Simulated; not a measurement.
# What other settings do to the phonons of AlGaN2 (P-4m2), part 2 of 2

Wanted: the effect of changed and faulty phonon settings on AlGaN2 (P-4m2).

DFT LDA, scalar-relativistic, plane waves, norm-conserving pseudopotentials.

So far. Step 2 (Zone-centre response): Before it was imposed, the acoustic sum rule was missed by 2.1e-4 eV/Å² and the charge sum rule by 2.9e-4 e. Small misses are needed for a sound result but don't prove that mesh and cutoff are converged. The lowest optical mode is real, 260 cm⁻¹.

## Step 3: Test: one atom moved

The change under test: one atom moved. Away from rest the second derivatives are not those of a minimum. Against the base run the input also has no field response, no Raman tensors and a cap on SCF iterations.

The input, input.yaml:

```yaml
crystal:
  lattice:
    - [3.1113164584, 0.0, 0.0]
    - [0.0, 3.1113164584, 0.0]
    - [0.0, 0.0, 4.3790390907]
  atoms:
    - { symbol: Al, position: [0.5257125886, 0.5, 0.5] }
    - { symbol: Ga, position: [0.0, 0.0, 0.0] }
    - { symbol: "N", position: [0.5, 0.0, 0.7396584395] }
    - { symbol: "N", position: [0.0, 0.5, 0.2603415605] }
kpoints:
  mp_grid: { grid: [8, 8, 4] }
hamiltonian:
  xc: lda
  pseudopotentials: { kind: nc }
scf:
  occupations: { method: fixed }
  max_iter: 100
output:
  eigenvalues: true
phonons:
  method: dfpt
```

Run with:

```
$ dft run input.yaml --threads 4 --pin off --max-ram 7168MiB --backend cpu --events-out ev --progress --plain --runs-dir out
```

Log:

```text
zone centre: on kpoints.mp_grid the ground state, and the responses unless they are solved on pairs of k-points, stand on 90 of the mesh's 256 k-points, reduced under 2 symmetry operations, with k and −k counted as one. Each operation leaves every solved displacement unchanged or reverses it
[...]
Crystal: 4 atoms, lattice volume = 42.390 Å³
Basis set: ecut = 1142.878222 eV, 3713 PW (Γ), exchange–correlation on 72×72×100 points (8 copies of the dense FFT grid, shifted against one another)
Bands: 17, of which v1, the nominal top of the filled ones, is band 13 counted from 1 (12 counted from 0)
Symmetry: 2 space group operations
k-points: 90 of 256 (time reversal used)
[...]
SCF iter   1: F=—  HF=-2712.651924 eV  |F-HF|=—  |Δ(HF+E_count)|=         —  Δρ=1.18e-1  dr2=6.52e0  ethr=3.10e-3  ⟨swp⟩=5.4  Hψ=7345  notcnv=0  defer=178
[...]
SCF iter  10: F=-2710.645969 eV  HF=-2710.645969 eV  |F-HF|=4.68e-11  |Δ(HF+E_count)|=  5.18e-11  Δρ=6.58e-7  dr2=7.62e-11  ethr=1.00e-12  ⟨swp⟩=6.4  Hψ=10959  notcnv=0
SCF 1 converged in 10 iterations: F = -2710.645969 eV  dr2 = 7.62e-11
[...]
SCF converged after 10 iterations
Free energy (F): -2710.645969 eV
[...]
Internal energy: -2710.645969 eV  (E = F + TS)
E sigma→0 (E₀):  -2710.645969 eV
Fermi energy:    8.993603 eV
[...]
--- Band table (eV; the first three rows and the last of 90) ---
  k-point 0: bands = [... 9 lower, 6.5533, 8.6905, 8.9540, 8.9936, 12.0599, 12.4882, 16.5634, 20.3043]
  k-point 1: bands = [... 9 lower, 6.8290, 7.6517, 8.5573, 8.5709, 12.9538, 13.5084, 16.8887, 19.2061]
  k-point 2: bands = [... 9 lower, 7.3461, 7.3576, 7.9193, 7.9288, 14.2939, 14.4358, 17.0236, 18.2025]
  k-point 89: bands = [... 9 lower, 4.8100, 5.5786, 5.6181, 5.6248, 15.1327, 15.1647, 17.9959, 19.8965]
[...]
k mesh reduced under 2 symmetry operations, with k and −k counted as one. Each operation leaves every solved displacement unchanged or reverses it
  ASR residual: 5.415e-4 → 0.000e0 eV/Å²; symmetrization residual: 1.336e-5 eV/Å²
  ASR residual per site (eV/Å²): 1.03e-4 3.94e-4 5.41e-4 1.83e-4
[...]
non-analytic LO–TO correction: not included (Born effective charges unavailable; polar crystals: no LO–TO splitting at Γ)
```

Elapsed: 2 min, on 4 threads of Arm Neoverse N1, shared host; peak memory 1 GiB.

The run finished. A setting was moved off its sound value on purpose, so it serves as a test and not as the result.

The fault put into the input: an atom off its rest position.

## Step 4: Test: listed wavevectors

The change under test: listed wavevectors. Wavevectors can be solved one by one, with no interpolation. Against the base run the input also has no field response and no Raman tensors.

input.yaml, the sections that differ from step 3:

```yaml
crystal:
  lattice:
    - [3.1113164584, 0.0, 0.0]
    - [0.0, 3.1113164584, 0.0]
    - [0.0, 0.0, 4.3790390907]
  atoms:
    - { symbol: Al, position: [0.5, 0.5, 0.5] }
    - { symbol: Ga, position: [0.0, 0.0, 0.0] }
    - { symbol: "N", position: [0.5, 0.0, 0.7396584395] }
    - { symbol: "N", position: [0.0, 0.5, 0.2603415605] }
scf:
  occupations: { method: fixed }
phonons:
  method: dfpt
  qpoints: [[0.5, 0, 0], [0.5, 0.5, 0], [0.25, 0, 0]]
# kpoints, hamiltonian, output: as in step 3
```

Log:

```text
[...]
Crystal: 4 atoms, lattice volume = 42.390 Å³
Basis set: ecut = 1142.878222 eV, 3713 PW (Γ), exchange–correlation on 72×72×100 points (8 copies of the dense FFT grid, shifted against one another)
Bands: 17, of which v1, the nominal top of the filled ones, is band 13 counted from 1 (12 counted from 0)
Symmetry: 8 space group operations
k-points: 45 of 256 (time reversal used)
[...]
SCF iter   1: F=—  HF=-2712.692085 eV  |F-HF|=—  |Δ(HF+E_count)|=         —  Δρ=1.17e-1  dr2=6.47e0  ethr=3.10e-3  ⟨swp⟩=5.4  Hψ=3656  notcnv=0  defer=88
[...]
SCF iter   9: F=-2710.701742 eV  HF=-2710.701742 eV  |F-HF|=3.64e-12  |Δ(HF+E_count)|=  4.09e-12  Δρ=2.07e-7  dr2=6.88e-12  ethr=1.00e-12  ⟨swp⟩=6.6  Hψ=5419  notcnv=0
SCF 1 converged in 9 iterations: F = -2710.701742 eV  dr2 = 6.88e-12
NSCF: frozen V_eff on 45 k-points
[...]
DFPT response loops at q = (0, 0, 0) (fractional): preconditioner auto → none (the input reference at scf.mixing.eps_inf says where Resta's filter doesn't serve); β = 0.50; Broyden in place of MSR1
[...]
SCF converged after 9 iterations
Free energy (F): -2710.701742 eV
[...]
Internal energy: -2710.701742 eV  (E = F + TS)
E sigma→0 (E₀):  -2710.701742 eV
Fermi energy:    8.958277 eV
[...]
--- Band table (eV; the first three rows and the last of 45) ---
  k-point 0: bands = [... 9 lower, 6.5454, 8.7319, 8.9583, 8.9583, 12.0688, 12.4922, 16.5893, 20.3077]
  k-point 1: bands = [... 9 lower, 6.8218, 7.6616, 8.5614, 8.5614, 12.9649, 13.5128, 16.9103, 19.2259]
  k-point 2: bands = [... 9 lower, 7.3421, 7.3421, 7.9261, 7.9261, 14.3114, 14.4366, 17.0230, 18.2498]
  k-point 44: bands = [... 9 lower, 4.8288, 5.5960, 5.6036, 5.6036, 15.1556, 15.1556, 18.0036, 19.8900]
--- Phonons (Γ-DFPT): 7 representative perturbations + reference (Σ response iterations 21) ---
  ASR residual: 1.981e-4 → 0.000e0 eV/Å²; symmetrization residual: 1.039e-6 eV/Å²
  ASR residual per site (eV/Å²): 1.74e-5 1.98e-4 4.30e-5 4.30e-5
[...]
--- Phonons (arbitrary-q DFPT): 3 explicit q-points ---
  q = [0.5, 0, 0] (12 solved perturbations on 75 of 256 k-point pairs; hermiticity 6.70e-8, symmetrization 2.83e-9, the responses' own estimated error 4.5e-5 eV/Å²): 153.25 224.41 232.83 274.72 368.99 448.36 575.66 654.53 668.93 672.97 724.92 748.62
  q = [0.5, 0.5, 0] (7 solved perturbations in 465 linear systems a pass and spin channel, the states on 75 of 256 k-point pairs; hermiticity 9.17e-8, symmetrization 6.33e-10, the responses' own estimated error 4.0e-5 eV/Å²): 195.88 232.25 232.25 334.85 493.37 493.37 608.37 653.00 653.00 679.33 697.96 717.20
[...]
sum rule: each row above includes the acoustic sum rule's correction from the zone centre's row sums; it moved no ω² by more than (0.91 cm⁻¹)²
```

Wall time 6.1 min (4 threads); peak memory 1 GiB.

This step gave:

```
sum-rule residual before enforcement : 1.98e-4 eV/Å²
```

Frequencies (cm⁻¹) solved at each listed wavevector; negative means imaginary. Points related by symmetry give equal rows. Frequencies by wavevector, by row:

```csv
q in reciprocal lattice units,mode 1,mode 2,mode 3,mode 4,mode 10,mode 11,mode 12
0.5 0 0,153.2,224.4,232.8,274.7,673,724.9,748.6
0.5 0.5 0,195.9,232.2,232.2,334.9,679.3,698,717.2
0.25 0 0,96.6,149.2,206,250.9,678.8,703.1,807.6
```

Without the LO-TO term. Patterns of degenerate modes are one choice out of their space. Modes at Γ, with each element's share of the kinetic energy:

```csv
mode,frequency (cm⁻¹),symmetry,Al %,Ga %,N %
1,0.0,acoustic,22,56,22
2,0.0,acoustic,22,56,22
3,0.0,acoustic,22,56,22
4,260.0,E,47,35,18
5,260.0,E,47,35,18
6,444.8,B2,38,43,19
7,586.2,E,4,9,87
8,586.2,E,4,9,87
9,631.6,B2,40,1,59
10,684.2,E,27,0,73
11,684.2,E,27,0,73
12,707.3,A1,0,0,100
```

Solved one by one, the lowest modes are 153.2 cm⁻¹ at q = (0.5, 0, 0), 195.9 cm⁻¹ at q = (0.5, 0.5, 0) and 96.6 cm⁻¹ at q = (0.25, 0, 0).

## Step 5: What came out

| Item | Value |
| --- | --- |
| highest optical mode at the zone centre (no LO-TO term), base | 707 cm⁻¹ |
| lowest optical zone-centre mode, base | 260 cm⁻¹ |
| highest optical mode at the zone centre (no LO-TO term), listed wavevectors | 707 cm⁻¹ |
| lowest optical zone-centre mode, listed wavevectors | 260 cm⁻¹ |

**Reading.** With one atom moved the lowest optical mode at Γ goes from 260.0 to 258.2 cm⁻¹ and the highest from 707.3 to 779.4 cm⁻¹, and the result is not to be trusted. Solved one by one, the lowest modes are 153.2 cm⁻¹ at q = (0.5, 0, 0), 195.9 cm⁻¹ at q = (0.5, 0.5, 0) and 96.6 cm⁻¹ at q = (0.25, 0, 0). With the field response the log warns that the k mesh is coarse for the force constants too, so the frequencies may not be converged. These are harmonic frequencies at zero temperature: anharmonic shifts, linewidths and thermal expansion are left out.

[Logs are printed without paths, hosts, clocks, repeated set-up lines and the standing remarks that a program may print on its own settings, such as how far it seeks lower states.]

[Hosts, paths, dates, database ids (printed as entryN), source tags and the programs' standing remarks are cut or masked in the printed files.]
